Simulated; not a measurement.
**Rock-salt MnS, displaced supercell (64 atoms) in motion**

How do the atoms of rock-salt MnS, displaced supercell (64 atoms) move, and what local order do they keep?

Main program and level: unnamed code; Kohn-Sham DFT, LDA, PAW (set soft_2), plane waves.

The database entry behind the starting cell differs from later determinations by our own check (an axis about 0.2 % short against later determinations), so it need not match the best structure at ambient conditions.

**1. Starting point**

The cell holds 64 atoms: 32 Mn and 32 S. Its edges and angles: a = 10.314 Å, b = 10.314 Å, c = 10.418 Å, α = 90.0°, β = 90.0°, γ = 90.0°. It derives from MnS (rock-salt), repeated 2×2×2. Rock-salt MnS (a = 5.209 Å), 2 x 2 x 2 conventional cells, biaxial (x, y) strain -1 %; every coordinate displaced by a Gaussian of 0.03 Å.

Limits known from the start: Without a Hubbard term or exact exchange, open shells on Mn are likely too delocalised. Only the Γ point is sampled, in a cell whose shortest periodic width is 10 Å.

**2. Single point at the start**

The forces at the start show how far the geometry lies from a minimum of this functional.

Input file input.yaml:

```yaml
crystal:
  lattice:
    - [10.31382, 0.0, 0.0]
    - [0.0, 10.31382, 0.0]
    - [0.0, 0.0, 10.418]
  atoms:
    - { symbol: Mn, position: [0.00077, 0.99461, 0.00536], spin: -4.5 }
    - { symbol: S, position: [0.24968, 0.00621, 0.00059] }
    - { symbol: Mn, position: [0.99927, 0.24787, 0.24722], spin: 4.5 }
    - { symbol: S, position: [0.24772, 0.24884, 0.25022] }
    - { symbol: Mn, position: [0.25029, 0.99694, 0.25237], spin: -4.5 }
    - { symbol: S, position: [0.99458, 0.99988, 0.25019] }
    - { symbol: Mn, position: [0.25071, 0.25079, 0.00446], spin: -4.5 }
    - { symbol: S, position: [0.99823, 0.24947, 0.00605] }
    - { symbol: Mn, position: [0.99318, 0.00049, 0.50127], spin: 4.5 }
    - { symbol: S, position: [0.25333, 0.00172, 0.49713] }
    - { symbol: Mn, position: [0.99609, 0.24791, 0.74984], spin: -4.5 }
    - { symbol: S, position: [0.24972, 0.25075, 0.74579] }
    - { symbol: Mn, position: [0.24719, 0.99953, 0.75307], spin: -4.5 }
    - { symbol: S, position: [0.99538, 0.99789, 0.75144] }
    - { symbol: Mn, position: [0.25261, 0.25102, 0.50081], spin: -4.5 }
    - { symbol: S, position: [0.00211, 0.24964, 0.50023] }
    - { symbol: Mn, position: [0.99571, 0.49566, 0.00338], spin: -4.5 }
    - { symbol: S, position: [0.24992, 0.50303, 0.99926] }
    - { symbol: Mn, position: [0.99928, 0.74967, 0.25085], spin: 4.5 }
    - { symbol: S, position: [0.24602, 0.75152, 0.25074] }
    - { symbol: Mn, position: [0.24893, 0.50337, 0.24847], spin: 4.5 }
    - { symbol: S, position: [0.99893, 0.50056, 0.25134] }
    - { symbol: Mn, position: [0.24895, 0.75179, 0.99837], spin: -4.5 }
    - { symbol: S, position: [0.00105, 0.75072, 0.00356] }
    - { symbol: Mn, position: [0.99792, 0.5019, 0.50351], spin: -4.5 }
    - { symbol: S, position: [0.25768, 0.4991, 0.5049] }
    - { symbol: Mn, position: [0.00369, 0.74831, 0.75047], spin: 4.5 }
    - { symbol: S, position: [0.24917, 0.74666, 0.74918] }
    - { symbol: Mn, position: [0.25128, 0.50205, 0.7488], spin: 4.5 }
    - { symbol: S, position: [0.00664, 0.50235, 0.74574] }
    - { symbol: Mn, position: [0.25108, 0.74892, 0.49706], spin: 4.5 }
    - { symbol: S, position: [0.00134, 0.74991, 0.50416] }
    - { symbol: Mn, position: [0.50006, 0.99783, 0.99939], spin: 4.5 }
    - { symbol: S, position: [0.74477, 0.00281, 0.0005] }
    - { symbol: Mn, position: [0.49728, 0.24742, 0.25336], spin: 4.5 }
    - { symbol: S, position: [0.74228, 0.24951, 0.25004] }
    - { symbol: Mn, position: [0.75111, 0.00567, 0.25326], spin: 4.5 }
    - { symbol: S, position: [0.50359, 0.99592, 0.2523] }
    - { symbol: Mn, position: [0.75254, 0.25218, 0.99919], spin: -4.5 }
    - { symbol: S, position: [0.49787, 0.24995, 0.99578] }
    - { symbol: Mn, position: [0.5013, 0.99702, 0.49943], spin: -4.5 }
    - { symbol: S, position: [0.75072, 0.99638, 0.5018] }
    - { symbol: Mn, position: [0.4983, 0.2521, 0.75705], spin: -4.5 }
    - { symbol: S, position: [0.75163, 0.25153, 0.75209] }
    - { symbol: Mn, position: [0.75615, 0.99834, 0.75191], spin: 4.5 }
    - { symbol: S, position: [0.49939, 0.99748, 0.75541] }
    - { symbol: Mn, position: [0.75246, 0.25216, 0.4954], spin: 4.5 }
    - { symbol: S, position: [0.50356, 0.25217, 0.4986] }
    - { symbol: Mn, position: [0.50525, 0.49803, 0.00147], spin: -4.5 }
    - { symbol: S, position: [0.75429, 0.49895, 0.99638] }
    - { symbol: Mn, position: [0.49814, 0.75199, 0.25403], spin: 4.5 }
    - { symbol: S, position: [0.74704, 0.74937, 0.25117] }
    - { symbol: Mn, position: [0.74901, 0.49442, 0.25397], spin: 4.5 }
    - { symbol: S, position: [0.50034, 0.49683, 0.25125] }
    - { symbol: Mn, position: [0.74218, 0.7546, 0.99968], spin: -4.5 }
    - { symbol: S, position: [0.49404, 0.74454, 0.0003] }
    - { symbol: Mn, position: [0.50359, 0.49459, 0.50023], spin: -4.5 }
    - { symbol: S, position: [0.7478, 0.50147, 0.49484] }
    - { symbol: Mn, position: [0.50095, 0.75278, 0.75274], spin: 4.5 }
    - { symbol: S, position: [0.74863, 0.75007, 0.75509] }
    - { symbol: Mn, position: [0.745, 0.50231, 0.74762], spin: -4.5 }
    - { symbol: S, position: [0.50175, 0.50019, 0.75293] }
    - { symbol: Mn, position: [0.74372, 0.74796, 0.50246], spin: -4.5 }
    - { symbol: S, position: [0.49967, 0.75087, 0.50304] }
magnetization:
  spin_polarized: true
kpoints:
  mp_grid: { grid: [1, 1, 1] }
hamiltonian:
  xc: lda
scf:
  occupations: { method: fermi_dirac, width: 0.025 }
  lower_state_search: "off"
output:
  forces: true
```

Started as:

```
$ dft run input.yaml --threads 4 --pin off --max-ram 8192MiB --backend cpu --events-out ev --progress --plain --runs-dir out
```

Numbers of over 12 decimals in the logs are rounded to 6 here.

The log of the run:

```text
Engine: dft, aarch64-unknown-linux-gnu
Pseudopotentials: kind: paw
Pseudopotential: Mn, paw, valence charge 15, recommended cutoff 420 eV (normal), Mn.paw
Pseudopotential: S, paw, valence charge 6, recommended cutoff 420 eV (normal), S.paw
Functional definition: SPW92
  exchange = slater_x
  correlation = pw_c
Crystal: 64 atoms, lattice volume = 1108.214 Å³
Basis set: ecut = 420 eV, 21727 PW (Γ)
Bands: 490, of which v1, the nominal top of the filled ones, is band 336 counted from 1 (335 counted from 0)
Symmetry: 1 space group operations
Space group: P1 (ITA 1), of the structure as read, at distance tolerance 1.0e-4 Å
Magnetic group: BNS 1.1 (UNI 1), of the structure as read, at distance tolerance 1.0e-4 Å
k-points: 1
Non-local potential: Mn, projectors of the file, l = 0: 3, l = 1: 2, l = 2: 3, l = 3: 1
Non-local potential: S, projectors of the file, l = 0: 2, l = 1: 2, l = 2: 2
PAW form: soft (Blöchl's): semilocal exchange-correlation on the pseudo side does not see the compensation charge
PAW frozen core: Mn, regenerated for the run's functional, and the local potential with it (the file was generated under x = pbe(κ = 0.804, μ = 0.219515), c = pbe(β = 0.066725))
PAW frozen core: S, regenerated for the run's functional, and the local potential with it (the file was generated under x = pbe(κ = 0.804, μ = 0.219515), c = pbe(β = 0.066725))
PAW one-centre angular grid: Mn, 590 points (default); XC on 64 Gauss nodes
PAW one-centre angular grid: S, 110 points (default); XC on 64 Gauss nodes
Initial density: superposition of atomic densities (chi_scale 0.1, normalization cell, long waves kept (reshape's long-wave potential 0.02 eV rms))
Starting moments: Σ|m| = 144 μB on 32 of 64 sites
Initial wavefunctions: pseudopotential atomic-orbital guess
Functional: x = slater, c = lda
SCF iter   1: F=—  HF=-150798.773586 eV  |F-HF|=—  |Δ(HF+E_count)|=         —  Δρ=8.00e-2 (↑8.00e-2 ↓7.65e-2)  dr2=2.63e2  dr2_m=7.21e0  M=-7.321 μB ∫|m|=121.458 μB  β_m=0.30  ethr=3.10e-3  ⟨swp⟩=5.0  Hψ=3176  notcnv=0  defer=78
preconditioner: auto → Kerker (q_TF=auto, 2.510 Å⁻¹)  [metal: Δε(μ)=0.027 eV  Ē_g=8.033 eV  σ=0.025 eV  W_gap=0.26  n_scr=288 (ndim 8)  ℏωp=22.8 eV  f_vac=0.000  D(μ)=72.07/eV (n_scr^D=746)]
spin=Collinear: Kerker preconditioning applied to the charge; magnetization (m = ρ↑ − ρ↓) channel mixes plain (no charge-response kernel on spin).
SCF iter   2: F=—  HF=-150764.230522 eV  |F-HF|=—  |Δ(HF+E_count)|=    3.45e1  Δρ=1.67e-2 (↑1.67e-2 ↓1.60e-2)  dr2=7.73e0  dr2_m=1.07e0  M=-9.138 μB ∫|m|=135.080 μB  β_m=0.30  ethr=3.10e-3  ⟨swp⟩=3.0  Hψ=1967  notcnv=0  defer=186
Mixer restart at iter 2: flushing history
spin-set hold released at iteration 2 (the charge has settled, or the pull on large starting moments outlasts its swing): the magnetisation degrees of freedom join the quasi-Newton model from the next iteration; the mixer history was flushed
SCF iter   3: F=—  HF=-150762.954445 eV  |F-HF|=—  |Δ(HF+E_count)|=    1.28e0  Δρ=1.21e-2 (↑1.11e-2 ↓1.21e-2)  dr2=3.62e0  dr2_m=5.78e-1  M=-9.524 μB ∫|m|=135.340 μB  β_m=0.53  ethr=1.15e-3  ⟨swp⟩=2.0  Hψ=1204  notcnv=0  defer=224
SCF iter   4: F=—  HF=-150762.446575 eV  |F-HF|=—  |Δ(HF+E_count)|=   5.08e-1  Δρ=1.43e-2 (↑1.43e-2 ↓7.69e-3)  dr2=6.37e0  dr2_m=3.01e-1  M=-8.644 μB ∫|m|=135.477 μB  β_m=0.51  ethr=5.39e-4  ⟨swp⟩=3.0  Hψ=2593  notcnv=0  defer=236
SCF iter   5: F=—  HF=-150762.339632 eV  |F-HF|=—  |Δ(HF+E_count)|=   1.07e-1  Δρ=6.91e-3 (↑6.89e-3 ↓6.91e-3)  dr2=2.37e0  dr2_m=6.71e-2  M=-9.739 μB ∫|m|=135.364 μB  β_m=0.45  ethr=5.39e-4  ⟨swp⟩=4.0  Hψ=2091  notcnv=0  defer=222
SCF iter   6: F=—  HF=-150762.201613 eV  |F-HF|=—  |Δ(HF+E_count)|=   1.38e-1  Δρ=2.92e-3 (↑2.92e-3 ↓2.04e-3)  dr2=2.51e-1  dr2_m=1.83e-2  M=-9.664 μB ∫|m|=135.592 μB  β_m=0.57  ethr=3.52e-4  ⟨swp⟩=5.5  Hψ=2034  notcnv=0  defer=221
SCF iter   7: F=—  HF=-150762.224154 eV  |F-HF|=—  |Δ(HF+E_count)|=   2.25e-2  Δρ=3.70e-3 (↑2.56e-3 ↓3.70e-3)  dr2=4.78e-1  dr2_m=1.87e-2  M=-9.919 μB ∫|m|=135.452 μB  β_m=0.48  ethr=3.73e-5  ⟨swp⟩=6.0  Hψ=1640  notcnv=0  defer=232
SCF iter   8: F=—  HF=-150762.194521 eV  |F-HF|=—  |Δ(HF+E_count)|=   2.96e-2  Δρ=1.20e-3 (↑1.20e-3 ↓1.02e-3)  dr2=6.10e-2  dr2_m=2.51e-3  M=-9.649 μB ∫|m|=135.568 μB  β_m=0.48  ethr=3.73e-5  ⟨swp⟩=7.5  Hψ=1632  notcnv=0  defer=231
SCF iter   9: F=—  HF=-150762.192749 eV  |F-HF|=—  |Δ(HF+E_count)|=   1.77e-3  Δρ=7.00e-4 (↑7.00e-4 ↓6.55e-4)  dr2=2.76e-2  dr2_m=7.34e-4  M=-9.762 μB ∫|m|=135.488 μB  β_m=0.41  ethr=9.08e-6  ⟨swp⟩=4.0  Hψ=1190  notcnv=0  defer=225
[...]
SCF iter  14: F=—  HF=-150762.191595 eV  |F-HF|=—  |Δ(HF+E_count)|=   3.79e-5  Δρ=8.81e-5 (↑8.56e-5 ↓8.81e-5)  dr2=5.81e-4  dr2_m=5.17e-6  M=-9.718 μB ∫|m|=135.515 μB  β_m=0.42  ethr=6.48e-8  ⟨swp⟩=2.0  Hψ=1305  notcnv=0  defer=225
SCF iter  15: F=—  HF=-150762.191523 eV  |F-HF|=—  |Δ(HF+E_count)|=   7.16e-5  Δρ=6.06e-5 (↑6.06e-5 ↓4.76e-5)  dr2=1.88e-4  dr2_m=9.34e-6  M=-9.710 μB ∫|m|=135.516 μB  β_m=0.38  ethr=6.48e-8  ⟨swp⟩=2.0  Hψ=1309  notcnv=0  defer=225
SCF iter  16: F=—  HF=-150762.191667 eV  |F-HF|=—  |Δ(HF+E_count)|=   1.44e-4  Δρ=2.01e-5 (↑2.01e-5 ↓1.78e-5)  dr2=4.23e-5  dr2_m=9.53e-7  M=-9.713 μB ∫|m|=135.515 μB  β_m=0.40  ethr=2.80e-8  ⟨swp⟩=2.0  Hψ=904  notcnv=0  defer=225
SCF iter  17: F=—  HF=-150762.193144 eV  |F-HF|=—  |Δ(HF+E_count)|=   1.48e-3  Δρ=1.94e-5 (↑1.40e-5 ↓1.94e-5)  dr2=2.74e-5  dr2_m=3.44e-7  M=-9.713 μB ∫|m|=135.516 μB  β_m=0.38  ethr=6.29e-9  ⟨swp⟩=2.0  Hψ=982  notcnv=0  defer=225
SCF iter  18: F=—  HF=-150762.193142 eV  |F-HF|=—  |Δ(HF+E_count)|=   1.99e-6  Δρ=9.28e-6 (↑8.62e-6 ↓9.28e-6)  dr2=7.65e-6  dr2_m=1.14e-7  M=-9.712 μB ∫|m|=135.516 μB  β_m=0.37  ethr=4.07e-9  ⟨swp⟩=2.0  Hψ=939  notcnv=0  defer=225
SCF iter  19: F=—  HF=-150762.193142 eV  |F-HF|=—  |Δ(HF+E_count)|=   1.71e-8  Δρ=9.86e-6 (↑4.98e-6 ↓9.86e-6)  dr2=3.60e-6  dr2_m=2.05e-7  M=-9.713 μB ∫|m|=135.515 μB  β_m=0.39  ethr=1.14e-9  ⟨swp⟩=2.0  Hψ=933  notcnv=0  defer=225
SCF iter  20: F=—  HF=-150762.193142 eV  |F-HF|=—  |Δ(HF+E_count)|=   8.06e-8  Δρ=5.80e-6 (↑5.80e-6 ↓3.90e-6)  dr2=1.71e-6  dr2_m=5.15e-8  M=-9.712 μB ∫|m|=135.516 μB  β_m=0.43  ethr=5.35e-10  ⟨swp⟩=2.0  Hψ=1310  notcnv=0  defer=225
SCF iter  21: F=—  HF=-150762.193142 eV  |F-HF|=—  |Δ(HF+E_count)|=   1.36e-7  Δρ=4.88e-6 (↑2.58e-6 ↓4.88e-6)  dr2=7.74e-7  dr2_m=5.24e-8  M=-9.713 μB ∫|m|=135.515 μB  β_m=0.42  ethr=2.55e-10  ⟨swp⟩=2.0  Hψ=938  notcnv=0  defer=225
SCF iter  22: F=—  HF=-150762.193142 eV  |F-HF|=—  |Δ(HF+E_count)|=   7.86e-8  Δρ=2.08e-6 (↑2.08e-6 ↓1.48e-6)  dr2=1.77e-7  dr2_m=6.48e-9  M=-9.713 μB ∫|m|=135.515 μB  β_m=0.41  ethr=1.15e-10  ⟨swp⟩=2.0  Hψ=1000  notcnv=0  defer=225
SCF iter  23: F=-150762.193142 eV  HF=-150762.193142 eV  |F-HF|=6.47e-8  |Δ(HF+E_count)|=   2.10e-9  Δρ=1.24e-6 (↑1.16e-6 ↓1.24e-6)  dr2=7.74e-8  dr2_m=4.51e-9  M=-9.713 μB ∫|m|=135.515 μB  ethr=1.49e-11  ⟨swp⟩=3.0  Hψ=2324  notcnv=0
SCF 1 converged in 23 iterations: F = -150762.193142 eV  dr2 = 7.74e-8
  greatest PAW one-centre occupation: 1.004 electrons in one spin orbital (limit 2), on the Mn atom at site 60 (counted from 0), in its partial waves of l = 1
SCF converged after 23 iterations
Magnetization: -9.7128 μB (331.1436 up, 340.8564 down)
Absolute magnetization: 135.5183 μB (∫|ρ↑−ρ↓|, with the PAW one-centre terms)
Spin contamination: 63.8777 ħ² per cell (⟨S²⟩ above its minimum at these occupations)
Per-site moments (μB) at R_I (Å): [(-3.927881, 1.037648), (-0.047889, 1.040696), (3.843337, 1.036442), (-0.021844, 1.056244), (-3.927929, 1.044309), [...]
Free energy (F): -150762.193142 eV
Harris-Foulkes:  -150762.193142 eV  (|F-HF|=6.47e-8)
Internal energy: -150762.141781 eV  (E = F + TS)
E sigma→0 (E₀):  -150762.167461 eV
Entropy (-TS):   -0.051361 eV (-0.803 meV/atom)
Fermi energy:    10.276308 eV
--- Per-component energies (eV) ---
  E_band       = -9390.493126
  E_kinetic    = 13023.119981
  E_local      = -78201.854803  (includes V_loc(G=0)·N_el)
  E_nonlocal   = 9101.341863
  E_hartree    = 32023.678661
  E_xc         = -6597.014636
  E_vxc        = -7332.866440  (∫ρ·V_xc dr)
  E_paw        = -58149.894667  (= ΣΔE_a)
  E_vpaw       = -10027.605453  (= ΣTr[D̂ρ^β])
  E_aug_tail   = -0.000268  (compensation charges beyond the density's cutoff)
  E_ewald      = -61978.706729
  E_core_change = 17.188818  (= ΣΔE_core)
  E_smearing   = -0.051361  (= −TS)
  E_closure    = -0.000000  (closes the sum)
  Σ components = -150762.193142   (vs F -150762.193142, Δ=0.00e0)
--- Forces (eV/Å), atoms counted from 1 ---
  atom   1  Mn    -0.17876869     0.15493083    -0.04015964
  atom   2  S      0.16021140    -0.27861760     0.06982001
  atom   3  Mn     0.07392399     0.01127108     0.03261774
  atom   4  S      0.14279780    -0.07019845     0.13345431
  atom   5  Mn    -0.00261572     0.03017519     0.08105440
  atom   6  S      0.22694345     0.02622746     0.22503048
  atom   7  Mn    -0.04040776     0.16353641    -0.07822170
  atom   8  S      0.01841447    -0.13535429    -0.30313631
  atom   9  Mn     0.34960346     0.06725914     0.04480280
  atom  10  S     -0.24903101    -0.19603111     0.09765311
  atom  11  Mn     0.04815041    -0.00522982    -0.13532601
  atom  12  S     -0.05353463    -0.05668969     0.11956877
  atom  13  Mn     0.08376382    -0.10704729    -0.15943184
  atom  14  S      0.29312204     0.12177507    -0.08786051
[...]
atom  63  Mn     0.15670454     0.22390000    -0.03931544
  atom  64  S     -0.09606526    -0.02690215    -0.03551360
  max |Σ_I F_I| component: 5.72e-5 eV/Å
```

It took 60 s on 4 threads of Arm Neoverse V2, shared host; peak memory 2.8 GiB.

Reading the cycles: dr2 is the Hartree energy of the density residual (eV), the measure of convergence; HF is the Harris–Foulkes estimate of the energy, which meets the free energy F at convergence.

Read from the output:

```yaml
free_energy: -150762.1931 eV
free_energy_per_atom: -2355.6593 eV/atom
scf_cycles: 23
r_m_s_force_component: 0.1392 eV/Å
longest_force: 0.4634 eV/Å
fermi_energy: 10.28 eV
total_moment: -9.713 μB
absolute_moment: 135.5 μB
```

The r.m.s. force component of 0.14 eV/Å sets the starting point.

Length of the force by element:

```csv
element,coordination,atoms,mean length of the force (eV/Å),spread,least,most
Mn,all,32,0.185,0.0902,0.036,0.404
S,all,32,0.252,0.102,0.086,0.463
```

(Part 1 of 3 ends here.)

[Logs are printed without paths, hosts, clocks, repeated set-up lines and the standing remarks that a program may print on its own settings, such as how far it seeks lower states.]

[Hosts, paths, dates, database ids (printed as entryN), source tags and the programs' standing remarks are cut or masked in the printed files.]
